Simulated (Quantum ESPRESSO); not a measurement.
Entries from a set of simulations; values are calculated unless marked as measured.

## Na (Im-3m): electron-phonon coupling

The structure is cubic, space group Im-3m (No. 229). The conventional cell has a = 4.054 Å, b = 4.054 Å, c = 4.054 Å, α = 90.00°, β = 90.00°, γ = 90.00°. Na has 8 Na at 3.51 Å nearest.

```xyz
1
Lattice="-2.0271 2.0271 2.0271 2.0271 -2.0271 2.0271 2.0271 2.0271 -2.0271" Properties=species:S:1:pos:R:3 pbc="T T T"
Na    0.0000    0.0000    0.0000
```

```yaml
method: DFT LDA, scalar-relativistic, plane waves, PseudoDojo norm-conserving pseudopotentials
program: Quantum ESPRESSO 7.5
settings_of_one_run: cutoff 88 Ry, 12×12×12 k-mesh, Marzari-Vanderbilt occupations, smearing width 0.02 Ry, response threshold 1.00e-18, electron phonon on, 4×4×4 q-mesh
notes: The database entry behind the starting cell differs from later determinations by our own check (0.1 to 0.3 % short, probably kX units). These are harmonic frequencies at zero temperature: anharmonic shifts and linewidths and thermal expansion are left out. In a metal the frequencies hang on the k mesh and the smearing, most of all near Kohn anomalies.
space_group_after_relaxation: Im-3m
volume_per_atom: 33.3 Å³
q_mesh: 4×4×4
lowest_mode_on_the_q_mesh_acoustic_ones_at_the_zone_centre_apart: 23.6 cm⁻¹
zero_point_energy_per_atom: 17.0 meV
heat_capacity_at_300_k: 24.5 J/(mol atoms K)
vibrational_entropy_at_300_k: 47.7 J/(mol atoms K)
coupling_constant_for_broadenings_of_0p01_to_0p04_ry: 0.18 to 0.19
logarithmic_mean_frequency_over_the_same_range: 135 to 139 K
imaginary_modes_on_the_q_mesh: none
```

λ is about 0.19 and holds within 15 % over the middle broadenings, a weak coupling. Na (Im-3m) is dynamically stable on the 4×4×4 mesh; its spectrum reaches 137 cm⁻¹.

Measured cost of this study's runs, whether or not they are used above (LDA, Na, 1 atom), on shared hosts:

| program | run | k-mesh | cutoff | q-mesh | hardware | runs | wall time |
| --- | --- | --- | --- | --- | --- | --- | --- |
| Quantum ESPRESSO's pw.x | SCF | 6×6×6 | 88 Ry | – | 4 MPI ranks of Intel Xeon at 2.50GHz (Skylake/Cascade Lake) | 1 | 12 s |
| Quantum ESPRESSO's pw.x | cell relaxation | 12×12×12 | 106 Ry | – | 4 MPI ranks of Intel Xeon at 2.50GHz (Skylake/Cascade Lake) | 1 | 7.2 min |
| Quantum ESPRESSO's pw.x | SCF | 12×12×12 | 88 Ry | – | 4 MPI ranks of Intel Xeon at 2.50GHz (Skylake/Cascade Lake) | 2 | 37 to 39 s each |
| Quantum ESPRESSO's pw.x | SCF | 24×24×24 | 88 Ry | – | 4 MPI ranks of Intel Xeon at 2.50GHz (Skylake/Cascade Lake) | 1 | 2.4 min |
| Quantum ESPRESSO's ph.x | phonons by linear response | 12×12×12 | 88 Ry | 4×4×4 | 4 MPI ranks of Intel Xeon at 2.50GHz (Skylake/Cascade Lake) | 1 | 68 min |
| Quantum ESPRESSO's q2r.x | real-space force constants | 12×12×12 | 88 Ry | 4×4×4 | 1 thread of Intel Xeon at 2.50GHz (Skylake/Cascade Lake) | 1 | 0.92 s |
| Quantum ESPRESSO's matdyn.x | phonon dispersion | 12×12×12 | 88 Ry | 4×4×4 | 1 thread of Intel Xeon at 2.50GHz (Skylake/Cascade Lake) | 1 | 0.78 s |
| Quantum ESPRESSO's matdyn.x | phonon density of states, Eliashberg function | 12×12×12 | 88 Ry | 4×4×4 | 1 thread of Intel Xeon at 2.50GHz (Skylake/Cascade Lake) | 1 | 30 s |

Each time is that of one step. Some steps read the files of earlier runs, which need not all be listed here.

[Host names and launcher messages were left out of these logs when they were recorded.]

[Logs are printed without paths, hosts, clocks, repeated set-up lines and the standing remarks that a program may print on its own settings, such as how far it seeks lower states.]

[Hosts, paths, dates, database ids (printed as entryN), source tags and the programs' standing remarks are cut or masked in the printed files.]
